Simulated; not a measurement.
# CoSi: which magnetic order is lowest

Aim: find out whether CoSi carries moments, and which collinear order costs least.

Calculated with an electronic-structure code; PBEsol; plane-wave spin-polarised DFT, collinear, default PAW files, self-consistent single point.

This is a report of a sequence of runs, with most program output left out.

The database entry behind the starting cell differs from later determinations by our own check (0.1 to 0.3 % short, probably kX units), so it need not match the best structure at ambient conditions.

### Step 1. The structure

It takes space group P2_13 (No. 198, cubic). Conventional cell: a = 4.438 Å, b = 4.438 Å, c = 4.438 Å, α = 90.00°, β = 90.00°, γ = 90.00°. Nearest to Co lie 7 Si at 2.28 to 2.47 Å. Nearest to Si lie 7 Co at 2.28 to 2.47 Å. Farther neighbours are not listed.

### Step 2. Start 1: ferro ++++

The first start has every moment pointing the same way.

Input file input.yaml:

```yaml
crystal:
  lattice:
    - [4.438, 0.0, 0.0]
    - [0.0, 4.438, 0.0]
    - [0.0, 0.0, 4.438]
  atoms:
    - { symbol: Co, position: [0.14, 0.14, 0.14], spin: 2.0 }
    - { symbol: Co, position: [0.36, 0.86, 0.64], spin: 2.0 }
    - { symbol: Co, position: [0.64, 0.36, 0.86], spin: 2.0 }
    - { symbol: Co, position: [0.86, 0.64, 0.36], spin: 2.0 }
    - { symbol: Si, position: [0.843, 0.843, 0.843] }
    - { symbol: Si, position: [0.657, 0.157, 0.343] }
    - { symbol: Si, position: [0.343, 0.657, 0.157] }
    - { symbol: Si, position: [0.157, 0.343, 0.657] }
magnetization:
  spin_polarized: true
kpoints:
  mp_grid: { grid: [8, 8, 8] }
hamiltonian:
  xc: pbesol
scf:
  occupations: { method: fermi_dirac, width: 0.05 }
  lower_state_search: "off"
checkpoint:
  write: ground.run
  compress: false
  write_wavefunctions: false
  write_every: 100000
```

Run with:

```sh
dft run input.yaml --threads 8 --pin off --max-ram 15360MiB --backend cpu --events-out ev --progress --plain --runs-dir out
```

It took 9.6 s on 8 threads of Arm Neoverse V2, shared host; peak memory 0.65 GiB; 69 s of CPU time.

The site moment vanishes on all atoms.

The run ends non-magnetic by the rule used here (no moment over 0.15 μB; the largest is 0.000).

### Step 3. Start 2: antiferro ++−−

Now an order with opposed moments, at the same cutoff and smearing.

Changes to input.yaml since step 2:

```diff
@@ -8,4 +8,4 @@
     - { symbol: Co, position: [0.36, 0.86, 0.64], spin: 2.0 }
-    - { symbol: Co, position: [0.64, 0.36, 0.86], spin: 2.0 }
-    - { symbol: Co, position: [0.86, 0.64, 0.36], spin: 2.0 }
+    - { symbol: Co, position: [0.64, 0.36, 0.86], spin: -2.0 }
+    - { symbol: Co, position: [0.86, 0.64, 0.36], spin: -2.0 }
     - { symbol: Si, position: [0.843, 0.843, 0.843] }
```

Wall time 37 s (8 threads); peak memory 1.3 GiB.

The site moment vanishes on all atoms.

The run ends non-magnetic by the rule used here (no moment over 0.15 μB; the largest is 0.000).

### Step 4. Start 3: antiferro q=(0,0,1/2) +−+−+−+−

Wavevectors q are in fractions of the reciprocal vectors of the first cell as typed.

This order needs a doubled cell of 16 atoms.

Input file input.yaml:

```yaml
crystal:
  lattice:
    - [4.438, 0.0, 0.0]
    - [0.0, 4.438, 0.0]
    - [0.0, 0.0, 8.876]
  atoms:
    - { symbol: Co, position: [0.14, 0.14, 0.07], spin: 2.0 }
    - { symbol: Co, position: [0.14, 0.14, 0.57], spin: -2.0 }
    - { symbol: Co, position: [0.36, 0.86, 0.32], spin: 2.0 }
    - { symbol: Co, position: [0.36, 0.86, 0.82], spin: -2.0 }
    - { symbol: Co, position: [0.64, 0.36, 0.43], spin: 2.0 }
    - { symbol: Co, position: [0.64, 0.36, 0.93], spin: -2.0 }
    - { symbol: Co, position: [0.86, 0.64, 0.18], spin: 2.0 }
    - { symbol: Co, position: [0.86, 0.64, 0.68], spin: -2.0 }
    - { symbol: Si, position: [0.843, 0.843, 0.4215] }
    - { symbol: Si, position: [0.843, 0.843, 0.9215] }
    - { symbol: Si, position: [0.657, 0.157, 0.1715] }
    - { symbol: Si, position: [0.657, 0.157, 0.6715] }
    - { symbol: Si, position: [0.343, 0.657, 0.0785] }
    - { symbol: Si, position: [0.343, 0.657, 0.5785] }
    - { symbol: Si, position: [0.157, 0.343, 0.3285] }
    - { symbol: Si, position: [0.157, 0.343, 0.8285] }
magnetization:
  spin_polarized: true
kpoints:
  mp_grid: { grid: [8, 8, 4] }
hamiltonian:
  xc: pbesol
scf:
  occupations: { method: fermi_dirac, width: 0.05 }
  lower_state_search: "off"
checkpoint:
  write: ground.run
  compress: false
  write_wavefunctions: false
  write_every: 100000
```

The job ended after 55 s (8 threads; peak memory 2.3 GiB).

The site moment vanishes on all atoms.

The run ends non-magnetic by the rule used here (no moment over 0.15 μB; the largest is 0.000).

### Step 5. Start 4: antiferro q=(0,0,1/2) +−+−−+−+

The density is converged from the given moments; the state reached depends on that start.

The cell is doubled to 16 atoms to hold this order.

Changes to input.yaml since step 4:

```diff
@@ -10,6 +10,6 @@
     - { symbol: Co, position: [0.36, 0.86, 0.82], spin: -2.0 }
-    - { symbol: Co, position: [0.64, 0.36, 0.43], spin: 2.0 }
-    - { symbol: Co, position: [0.64, 0.36, 0.93], spin: -2.0 }
-    - { symbol: Co, position: [0.86, 0.64, 0.18], spin: 2.0 }
-    - { symbol: Co, position: [0.86, 0.64, 0.68], spin: -2.0 }
+    - { symbol: Co, position: [0.64, 0.36, 0.43], spin: -2.0 }
+    - { symbol: Co, position: [0.64, 0.36, 0.93], spin: 2.0 }
+    - { symbol: Co, position: [0.86, 0.64, 0.18], spin: -2.0 }
+    - { symbol: Co, position: [0.86, 0.64, 0.68], spin: 2.0 }
     - { symbol: Si, position: [0.843, 0.843, 0.4215] }
```

Run time: 50 s. Hardware: 8 threads; peak memory 2.3 GiB; 6.5 min of CPU time.

The run ends non-magnetic by the rule used here (no moment over 0.15 μB; the largest is 0.000).

### Step 6. Summary of results

```json
{
 "lowest state found": "non-magnetic",
 "starts that kept a moment": "0 of 4"
}
```

What this shows: None of the 4 starts keeps a moment, so these runs find no magnetism at this level; orders in larger cells may still exist. The runs' energies spread over under 0.001 meV an atom.

What this leaves open: Only free energies at a smearing of 0.05 eV are compared; with states at the Fermi level the differences shift at zero width. Only 1 distinct end states were reached, which is no proof of the ground state: further patterns and wavevectors are not in the ranking. The cell is a database entry; whether it is the phase that this substance takes at low temperature was not checked, so the results belong to this structure alone. The program's own search for lower states was off in the run that this rests on.

[Logs and program files are shortened in this print: banners, set-up blocks, solver, clock and traceback lines can be left out without a mark of their own.]

[Logs are printed without paths, hosts, clocks, repeated set-up lines and the standing remarks that a program may print on its own settings, such as how far it seeks lower states.]

[Hosts, paths, dates, database ids (printed as entryN), source tags and the programs' standing remarks are cut or masked in the printed files.]

[Where a cell is said to come from a database of computed structures, the database is the Materials Project.]
